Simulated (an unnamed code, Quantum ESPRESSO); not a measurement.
# MoP (P-6m2): electron–phonon coupling with Quantum ESPRESSO, part 2 of 4

Each step names its level of theory.

So far. Step 2 (Tight relaxation): The largest force is now zero by symmetry and the largest stress component 0.0068 GPa. Step 3 (Second program, ground state): With these potentials, mesh and smearing the cell is at -0.31 GPa. The relaxed cell has a = 3.241, c = 3.194 Å (conventional setting).

**4. Phonons and couplings with ph.x: Fermi–Dirac smearing of 0.1 eV**

Level of this step: DFT PBE, scalar-relativistic, plane waves, GBRV ultrasoft pseudopotentials (Quantum ESPRESSO).

ph.x gives each mode's frequency and linewidth; λ of a mode follows from Gaussian double-delta sums over the k mesh, here at four widths.

File ph.in:

```
phonons and couplings
 &inputph
    prefix='x',
    outdir='./tmp',
    tr2_ph=1.0d-15,
    fildyn='x.dyn',
    fildvscf='dvscf',
    ldisp=.true.,
    nq1=3,
    nq2=3,
    nq3=2,
    electron_phonon='simple',
    el_ph_ngauss=0,
    el_ph_sigma=0.00734986,
    el_ph_nsigma=4,
    alpha_mix(1)=0.5,
    amass(1)=95.95,
    amass(2)=30.9738,
 /
```

Launch:

```bash
$ OMP_NUM_THREADS=1 mpirun -n 4 ph.x -nk 4 -in ph.in > ph.x.log
```

Log:

```text
[banner, memory and clock lines left out]
Program PHONON v.7.5

     ./tmp/x.save/

     IMPORTANT: XC functional enforced from input :
     Exchange-correlation= PBE
                           (   1   4   3   4   0   0   0)
     Any further DFT definition will be discarded
     Please, verify this is what you really want

     G-vector sticks info

     Reading collected, re-writing distributed wavefunctions in ./tmp/

     Dynamical matrices for ( 3, 3, 2)  uniform grid of q-points
     (   6 q-points):
       N         xq(1)         xq(2)         xq(3)
       1   0.000000000   0.000000000   0.000000000
       2   0.000000000   0.000000000  -0.507357784
       3   0.000000000   0.384900179   0.000000000
       4   0.000000000   0.384900179  -0.507357784
       5   0.333333333   0.577350269   0.000000000
       6   0.333333333   0.577350269  -0.507357784

     Number and degeneracy of irreps per q-point
       N         xq(1)         xq(2)         xq(3)   N irreps
       1   0.000000000   0.000000000   0.000000000       4
        2   2   1   1
       2   0.000000000   0.000000000  -0.507357784       4
        1   2   1   2
       3   0.000000000   0.384900179   0.000000000       6
     No degeneracy
       4   0.000000000   0.384900179  -0.507357784       6
     No degeneracy
       5   0.333333333   0.577350269   0.000000000       6
     No degeneracy
       6   0.333333333   0.577350269  -0.507357784       6
     No degeneracy

     Saving dvscf to file. Distribute only q points, not irreducible representations.

     Calculation of q =    0.0000000   0.0000000   0.0000000

     phonons and couplings

     bravais-lattice index     =            4
     lattice parameter (alat)  =       6.1250  a.u.
     unit-cell volume          =     196.1080 (a.u.)^3
     number of atoms/cell      =            2
     number of atomic types    =            2
     kinetic-energy cut-off    =      45.0000  Ry
     charge density cut-off    =     360.0000  Ry
     convergence threshold     =      1.0E-15
     beta                      =       0.5000
     number of iterations used =            4
     Exchange-correlation= PBE
                           (   1   4   3   4   0   0   0)

     celldm(1)=    6.12496  celldm(2)=    0.00000  celldm(3)=    0.98550
     celldm(4)=    0.00000  celldm(5)=    0.00000  celldm(6)=    0.00000

     crystal axes: (cart. coord. in units of alat)
               a(1) = (  1.0000  0.0000  0.0000 )
               a(2) = ( -0.5000  0.8660  0.0000 )
               a(3) = (  0.0000  0.0000  0.9855 )

     reciprocal axes: (cart. coord. in units 2 pi/alat)
               b(1) = (  1.0000  0.5774 -0.0000 )
               b(2) = (  0.0000  1.1547  0.0000 )
               b(3) = (  0.0000 -0.0000  1.0147 )

     Atoms inside the unit cell:

     Cartesian axes

     site n.  atom      mass           positions (alat units)
        1  Mo     95.9500   tau(    1) = (    0.00000    0.00000    0.00000  )
        2  P      30.9738   tau(    2) = (   -0.00000    0.57735    0.49275  )

     Computing dynamical matrix for
                    q = (   0.0000000   0.0000000   0.0000000 )

     13 Sym.Ops. (with q -> -q+G )

     G cutoff =  342.0966  (  22591 G-vectors)     FFT grid: ( 40, 40, 40)
     G cutoff =  171.0483  (   7927 G-vectors)  smooth grid: ( 27, 27, 25)

     number of k points=   114  Fermi-Dirac smearing, width (Ry)=  0.0073

     PseudoPot. # 1 for Mo read from file:
     ./pseudo/Mo.upf
     Pseudo is Ultrasoft + core correction, Zval = 14.0
     Using radial grid of  889 points,  6 beta functions with:
                l(1) =   0
                l(2) =   0
                l(3) =   1
                l(4) =   1
                l(5) =   2
                l(6) =   2
     Q(r) pseudized with  6 coefficients,  rinner =    1.000   1.000   1.000
                                                       1.000   1.000

     PseudoPot. # 2 for P  read from file:
     ./pseudo/P.upf
     Pseudo is Ultrasoft + core correction, Zval =  5.0
     Using radial grid of  903 points,  6 beta functions with:
                l(1) =   0
                l(2) =   0
                l(3) =   1
                l(4) =   1
                l(5) =   2
                l(6) =   2
     Q(r) pseudized with  8 coefficients,  rinner =    1.300   1.300   1.300
                                                       1.300   1.300

     Mode symmetry, D_3h (-62m) point group:

     Atomic displacements:
     There are    4 irreducible representations

     Representation     1      2 modes -  To be done

     Representation     2      2 modes -  To be done

     Representation     3      1 modes -  To be done

     Representation     4      1 modes -  To be done

     Alpha used in Ewald sum =   2.8000

     Representation #   1 modes #   1   2

     Self-consistent Calculation

     Pert. #  1: Fermi energy shift (Ry) =    -1.1565E-18    -3.1347E-38
     Pert. #  2: Fermi energy shift (Ry) =     1.5902E-18    -6.2693E-38

      thresh= 1.000E-02 alpha_mix =  0.500 |ddv_scf|^2 =  1.300E-07

     Pert. #  1: Fermi energy shift (Ry) =    -2.8912E-19    -1.2245E-40
     Pert. #  2: Fermi energy shift (Ry) =     1.3010E-18     0.0000E+00

      thresh= 3.606E-05 alpha_mix =  0.500 |ddv_scf|^2 =  7.137E-09

     Pert. #  1: Fermi energy shift (Ry) =     0.0000E+00     3.0612E-41
     Pert. #  2: Fermi energy shift (Ry) =     8.6736E-19    -9.1835E-41

      thresh= 8.448E-06 alpha_mix =  0.500 |ddv_scf|^2 =  1.103E-09

     Pert. #  1: Fermi energy shift (Ry) =    -2.8912E-19    -7.6530E-42
     Pert. #  2: Fermi energy shift (Ry) =     1.0119E-18    -1.5306E-41

      thresh= 3.321E-06 alpha_mix =  0.500 |ddv_scf|^2 =  4.801E-12

     Pert. #  1: Fermi energy shift (Ry) =     1.4456E-19     2.3915E-43
     Pert. #  2: Fermi energy shift (Ry) =     8.6736E-19     4.7831E-43

      thresh= 2.191E-07 alpha_mix =  0.500 |ddv_scf|^2 =  1.224E-13

     Pert. #  1: Fermi energy shift (Ry) =     0.0000E+00     4.7831E-43
     Pert. #  2: Fermi energy shift (Ry) =     2.8912E-19     9.5662E-43

      thresh= 3.499E-08 alpha_mix =  0.500 |ddv_scf|^2 =  3.485E-15

     Pert. #  1: Fermi energy shift (Ry) =    -1.4456E-19     4.7831E-43
     Pert. #  2: Fermi energy shift (Ry) =     1.4456E-19     9.5662E-43

      thresh= 5.903E-09 alpha_mix =  0.500 |ddv_scf|^2 =  3.097E-16

     End of self-consistent calculation

     Convergence has been achieved

     Representation #   2 modes #   3   4

     Self-consistent Calculation

     Pert. #  1: Fermi energy shift (Ry) =    -8.6736E-19     0.0000E+00
     Pert. #  2: Fermi energy shift (Ry) =     7.2280E-19     0.0000E+00

[...]
P                 5.00    30.97380     P ( 1.00)

     12 Sym. Ops. (no inversion) found

   Cartesian axes

     site n.     atom                  positions (alat units)
         1        Mo     tau(   1) = (   0.0000000   0.0000000   0.0000000  )
         2        P      tau(   2) = (  -0.0000000   0.5773503   0.4927489  )

     number of k points=   600  Fermi-Dirac smearing, width (Ry)=  0.0073

     Number of k-points >= 100: set verbosity='high' to print them.

     Dense  grid:    22591 G-vectors     FFT dimensions: (  40,  40,  40)

     Smooth grid:     7927 G-vectors     FFT dimensions: (  27,  27,  25)

     The potential is recalculated from file :
     ./tmp/_ph0/x.q_6/x.save/charge-density

     Starting wfcs are   17 atomic +    2 random wfcs

     Band Structure Calculation
     Davidson diagonalization with overlap

     ethr =  5.26E-11,  avg # of iterations = 17.9

     End of band structure calculation

     Number of k-points >= 100: set verbosity='high' to print the bands.

     the Fermi energy is    17.1318 ev

     Writing config to output data dir ./tmp/_ph0/x.q_6/x.save/ :
     XML data file

     phonons and couplings

     bravais-lattice index     =            4
     lattice parameter (alat)  =       6.1250  a.u.
     unit-cell volume          =     196.1080 (a.u.)^3
     number of atoms/cell      =            2
     number of atomic types    =            2
     kinetic-energy cut-off    =      45.0000  Ry
     charge density cut-off    =     360.0000  Ry
     convergence threshold     =      1.0E-15
     beta                      =       0.5000
     number of iterations used =            4
     Exchange-correlation= PBE
                           (   1   4   3   4   0   0   0)

     celldm(1)=    6.12496  celldm(2)=    0.00000  celldm(3)=    0.98550
     celldm(4)=    0.00000  celldm(5)=    0.00000  celldm(6)=    0.00000

     crystal axes: (cart. coord. in units of alat)
               a(1) = (  1.0000  0.0000  0.0000 )
               a(2) = ( -0.5000  0.8660  0.0000 )
               a(3) = (  0.0000  0.0000  0.9855 )

     reciprocal axes: (cart. coord. in units 2 pi/alat)
               b(1) = (  1.0000  0.5774 -0.0000 )
               b(2) = (  0.0000  1.1547  0.0000 )
               b(3) = (  0.0000 -0.0000  1.0147 )

     Atoms inside the unit cell:

     Cartesian axes

     site n.  atom      mass           positions (alat units)
        1  Mo     95.9500   tau(    1) = (    0.00000    0.00000    0.00000  )
        2  P      30.9738   tau(    2) = (   -0.00000    0.57735    0.49275  )

     Computing dynamical matrix for
                    q = (   0.3333333   0.5773503  -0.5073578 )

      6 Sym.Ops. (no q -> -q+G )

     G cutoff =  342.0966  (  22591 G-vectors)     FFT grid: ( 40, 40, 40)
     G cutoff =  171.0483  (   7927 G-vectors)  smooth grid: ( 27, 27, 25)

     number of k points=   600  Fermi-Dirac smearing, width (Ry)=  0.0073

     PseudoPot. # 1 for Mo read from file:
     ./pseudo/Mo.upf
     Pseudo is Ultrasoft + core correction, Zval = 14.0
     Using radial grid of  889 points,  6 beta functions with:
[...]
l(5) =   2
                l(6) =   2
     Q(r) pseudized with  6 coefficients,  rinner =    1.000   1.000   1.000
                                                       1.000   1.000

     PseudoPot. # 2 for P  read from file:
     ./pseudo/P.upf
     Pseudo is Ultrasoft + core correction, Zval =  5.0
     Using radial grid of  903 points,  6 beta functions with:
                l(1) =   0
                l(2) =   0
                l(3) =   1
                l(4) =   1
                l(5) =   2
                l(6) =   2
     Q(r) pseudized with  8 coefficients,  rinner =    1.300   1.300   1.300
                                                       1.300   1.300

     Mode symmetry, C_3h (-6)   point group:

     Atomic displacements:
     There are    6 irreducible representations

     Representation     1      1 modes -  To be done

     Representation     2      1 modes -  To be done

     Representation     3      1 modes -  To be done

     Representation     4      1 modes -  To be done

     Representation     5      1 modes -  To be done

     Representation     6      1 modes -  To be done

     Alpha used in Ewald sum =   2.8000

     Representation #   1 mode #   1

     Self-consistent Calculation

[...]
End of self-consistent calculation

     Convergence has been achieved

     Representation #   2 mode #   2

     Self-consistent Calculation

[...]
End of self-consistent calculation

     Convergence has been achieved

     Representation #   3 mode #   3

     Self-consistent Calculation

[...]
End of self-consistent calculation

     Convergence has been achieved

     Representation #   4 mode #   4

     Self-consistent Calculation

[...]
End of self-consistent calculation

     Convergence has been achieved

     Representation #   5 mode #   5

     Self-consistent Calculation

[...]
thresh= 3.890E-09 alpha_mix =  0.500 |ddv_scf|^2 =  5.960E-17

     End of self-consistent calculation

     Convergence has been achieved

     Representation #   6 mode #   6

     Self-consistent Calculation

      thresh= 1.000E-02 alpha_mix =  0.500 |ddv_scf|^2 =  3.877E-06

      thresh= 1.969E-04 alpha_mix =  0.500 |ddv_scf|^2 =  8.822E-08

      thresh= 2.970E-05 alpha_mix =  0.500 |ddv_scf|^2 =  7.767E-09

      thresh= 8.813E-06 alpha_mix =  0.500 |ddv_scf|^2 =  9.080E-12

      thresh= 3.013E-07 alpha_mix =  0.500 |ddv_scf|^2 =  6.440E-13

      thresh= 8.025E-08 alpha_mix =  0.500 |ddv_scf|^2 =  1.613E-14

      thresh= 1.270E-08 alpha_mix =  0.500 |ddv_scf|^2 =  2.086E-16

     End of self-consistent calculation

     Convergence has been achieved

     Number of q in the star =    2
     List of q in the star:
          1   0.333333333   0.577350269  -0.507357784
          2  -0.333333333   0.577350269   0.507357784

     Diagonalizing the dynamical matrix

     q = (    0.333333333   0.577350269  -0.507357784 )

 **************************************************************************
     freq (    1) =       5.451313 [THz] =     181.836222 [cm-1]
     freq (    2) =       6.734141 [THz] =     224.626770 [cm-1]
     freq (    3) =       7.107301 [THz] =     237.074031 [cm-1]
     freq (    4) =      11.024373 [THz] =     367.733510 [cm-1]
     freq (    5) =      11.320798 [THz] =     377.621162 [cm-1]
     freq (    6) =      11.524934 [THz] =     384.430432 [cm-1]
 **************************************************************************

     Mode symmetry, C_3h (-6)   point group:

     freq (   1-   1) =        181.8  [cm-1]   --> E'*
     freq (   2-   2) =        224.6  [cm-1]   --> E'
     freq (   3-   3) =        237.1  [cm-1]   --> A''
     freq (   4-   4) =        367.7  [cm-1]   --> E''
     freq (   5-   5) =        377.6  [cm-1]   --> A''
     freq (   6-   6) =        384.4  [cm-1]   --> E'*

     Gaussian Broadening:   0.007 Ry, ngauss=   0
     DOS =  6.158526 states/spin/Ry/Unit Cell at Ef= 17.127547 eV
     double delta at Ef = 63.829674
[...]
Gaussian Broadening:   0.015 Ry, ngauss=   0
     DOS =  6.108109 states/spin/Ry/Unit Cell at Ef= 17.128060 eV
     double delta at Ef = 70.030549
[...]
Gaussian Broadening:   0.022 Ry, ngauss=   0
     DOS =  5.906113 states/spin/Ry/Unit Cell at Ef= 17.135124 eV
     double delta at Ef = 59.445881
[...]
lambda(    5)=  0.0035   gamma=    2.54 GHz
     lambda(    6)=  0.0247   gamma=   18.51 GHz

     Gaussian Broadening:   0.029 Ry, ngauss=   0
     DOS =  5.713739 states/spin/Ry/Unit Cell at Ef= 17.145834 eV
     double delta at Ef = 53.368341
     lambda(    1)=  0.0366   gamma=    5.94 GHz
     lambda(    2)=  0.1357   gamma=   33.57 GHz
     lambda(    3)=  0.0055   gamma=    1.51 GHz
     lambda(    4)=  0.0134   gamma=    8.92 GHz
     lambda(    5)=  0.0046   gamma=    3.25 GHz
     lambda(    6)=  0.0239   gamma=   17.35 GHz
```

This step gave:

```
highest frequency, solved or plainly interpolated : 432.6 cm⁻¹
omega log against width                           : 27.69, 27.97, 28.35, 28.6 meV, at widths 0.1 to 0.4 eV
```

As ph.x prints them, no sum rule imposed; at the zone centre the sum is no linewidth. Double-delta sums:

| q1 | q2 | q3 | star | mode | omega (meV) | lambda_q, sigma 0.1 eV | lambda_q, sigma 0.2 eV | lambda_q, sigma 0.3 eV | lambda_q, sigma 0.4 eV | half width at sigma 0.2 (meV) |
| --- | --- | --- | --- | --- | --- | --- | --- | --- | --- | --- |
| 0 | 0 | 0 | 1 | 1 | -0.1829 | 0 | 0 | 0 | 0 | 0 |
| 0 | 0 | 0 | 1 | 2 | -0.1829 | 0 | 0 | 0 | 0 | 0 |
| 0 | 0 | 0 | 1 | 3 | 0.3605 | 0 | 0 | 0 | 0 | 0 |
| 0 | 0 | 0 | 1 | 4 | 48.1 | 0.0179 | 0.0142 | 0.0122 | 0.0098 | 0.04628 |
| 0 | 0 | 0 | 1 | 5 | 49.25 | 0.2819 | 0.1439 | 0.0954 | 0.0721 | 0.4924 |
| 0 | 0 | 0 | 1 | 6 | 49.25 | 0.2819 | 0.1439 | 0.0954 | 0.0721 | 0.4924 |
| 0 | 0 | -0.5 | 1 | 1 | 24.03 | 4.00e-4 | 6.00e-4 | 0.0022 | 0.004 | 4.96e-4 |
| 0 | 0 | -0.5 | 1 | 2 | 24.03 | 4.00e-4 | 6.00e-4 | 0.0022 | 0.004 | 4.96e-4 |
| 0 | 0 | -0.5 | 1 | 3 | 33.7 | 0.0023 | 0.0068 | 0.0425 | 0.0732 | 0.01092 |
| 0 | 0 | -0.5 | 1 | 4 | 36.46 | 0.0034 | 0.0048 | 0.0073 | 0.009 | 0.008974 |
| 0 | 0 | -0.5 | 1 | 5 | 36.46 | 0.0034 | 0.0048 | 0.0073 | 0.009 | 0.008974 |
| 0 | 0 | -0.5 | 1 | 6 | 53.64 | 0.0752 | 0.0768 | 0.0702 | 0.0754 | 0.3117 |
| 0 | 0.3333 | 0 | 6 | 1 | 14.25 | 0.0164 | 0.0401 | 0.0393 | 0.0399 | 0.0115 |
| 0 | 0.3333 | 0 | 6 | 2 | 20.56 | 0.009 | 0.03 | 0.0357 | 0.0407 | 0.01787 |
| 0 | 0.3333 | 0 | 6 | 3 | 25.62 | 0.1214 | 0.1102 | 0.1034 | 0.1007 | 0.1019 |
| 0 | 0.3333 | 0 | 6 | 4 | 43.43 | 0.0087 | 0.0331 | 0.044 | 0.0477 | 0.08805 |
| 0 | 0.3333 | 0 | 6 | 5 | 46.89 | 0.0108 | 0.0237 | 0.025 | 0.026 | 0.07349 |
| 0 | 0.3333 | 0 | 6 | 6 | 52.96 | 0.0375 | 0.0481 | 0.0481 | 0.046 | 0.1902 |
| 0 | 0.3333 | -0.5 | 6 | 1 | 22.22 | 0.4841 | 0.3037 | 0.2206 | 0.1773 | 0.2115 |
| 0 | 0.3333 | -0.5 | 6 | 2 | 26.39 | 0.1718 | 0.0731 | 0.0458 | 0.0365 | 0.07184 |
| 0 | 0.3333 | -0.5 | 6 | 3 | 30.01 | 0.024 | 0.0261 | 0.022 | 0.0187 | 0.03321 |
| 0 | 0.3333 | -0.5 | 6 | 4 | 40.18 | 0.0312 | 0.0331 | 0.0291 | 0.0274 | 0.07543 |
| 0 | 0.3333 | -0.5 | 6 | 5 | 45.62 | 0.0117 | 0.0088 | 0.0075 | 0.007 | 0.02593 |
| 0 | 0.3333 | -0.5 | 6 | 6 | 50.03 | 0.1574 | 0.0752 | 0.0495 | 0.0387 | 0.2654 |
| 0.3333 | 0.3333 | 0 | 2 | 1 | 22.25 | 0.9321 | 0.4425 | 0.3096 | 0.2482 | 0.3091 |
| 0.3333 | 0.3333 | 0 | 2 | 2 | 25.1 | 0.0276 | 0.0499 | 0.0556 | 0.0581 | 0.04429 |
| 0.3333 | 0.3333 | 0 | 2 | 3 | 26.37 | 0.4497 | 0.2117 | 0.1464 | 0.1178 | 0.2077 |
| 0.3333 | 0.3333 | 0 | 2 | 4 | 41.18 | 0.1206 | 0.0823 | 0.0696 | 0.0618 | 0.1969 |
| 0.3333 | 0.3333 | 0 | 2 | 5 | 46.19 | 0.2083 | 0.0838 | 0.0532 | 0.0411 | 0.2522 |
| 0.3333 | 0.3333 | 0 | 2 | 6 | 51.01 | 0.0102 | 0.0096 | 0.0131 | 0.0148 | 0.03536 |
| 0.3333 | 0.3333 | -0.5 | 2 | 1 | 22.54 | 0.0459 | 0.0483 | 0.0391 | 0.0366 | 0.03462 |
| 0.3333 | 0.3333 | -0.5 | 2 | 2 | 27.85 | 0.2294 | 0.2363 | 0.1675 | 0.1357 | 0.2585 |
| 0.3333 | 0.3333 | -0.5 | 2 | 3 | 29.39 | 0.0058 | 0.0065 | 0.0055 | 0.0055 | 0.007858 |
| 0.3333 | 0.3333 | -0.5 | 2 | 4 | 45.59 | 0.015 | 0.0169 | 0.0148 | 0.0134 | 0.0495 |
| 0.3333 | 0.3333 | -0.5 | 2 | 5 | 46.82 | 8.00e-4 | 0.0018 | 0.0035 | 0.0046 | 0.005625 |
| 0.3333 | 0.3333 | -0.5 | 2 | 6 | 47.66 | 0.0294 | 0.0301 | 0.0247 | 0.0239 | 0.09653 |

Mean over the q mesh without its centre; few wavevectors enter, so none of the widths can be taken as converged. Coupling constant λ, lambda against Gaussian width:

| Gaussian width (eV) | coupling constant λ, lambda |
| --- | --- |
| 0.100 | 0.632 |
| 0.200 | 0.433 |
| 0.300 | 0.350 |
| 0.400 | 0.314 |

λ runs from 0.632 at 0.1 eV to 0.314 at 0.4 eV.

(Part 2 of 4 ends here.)

[Logs are printed without paths, hosts, clocks, repeated set-up lines and the standing remarks that a program may print on its own settings, such as how far it seeks lower states.]

[Hosts, paths, dates, database ids (printed as entryN), source tags and the programs' standing remarks are cut or masked in the printed files.]
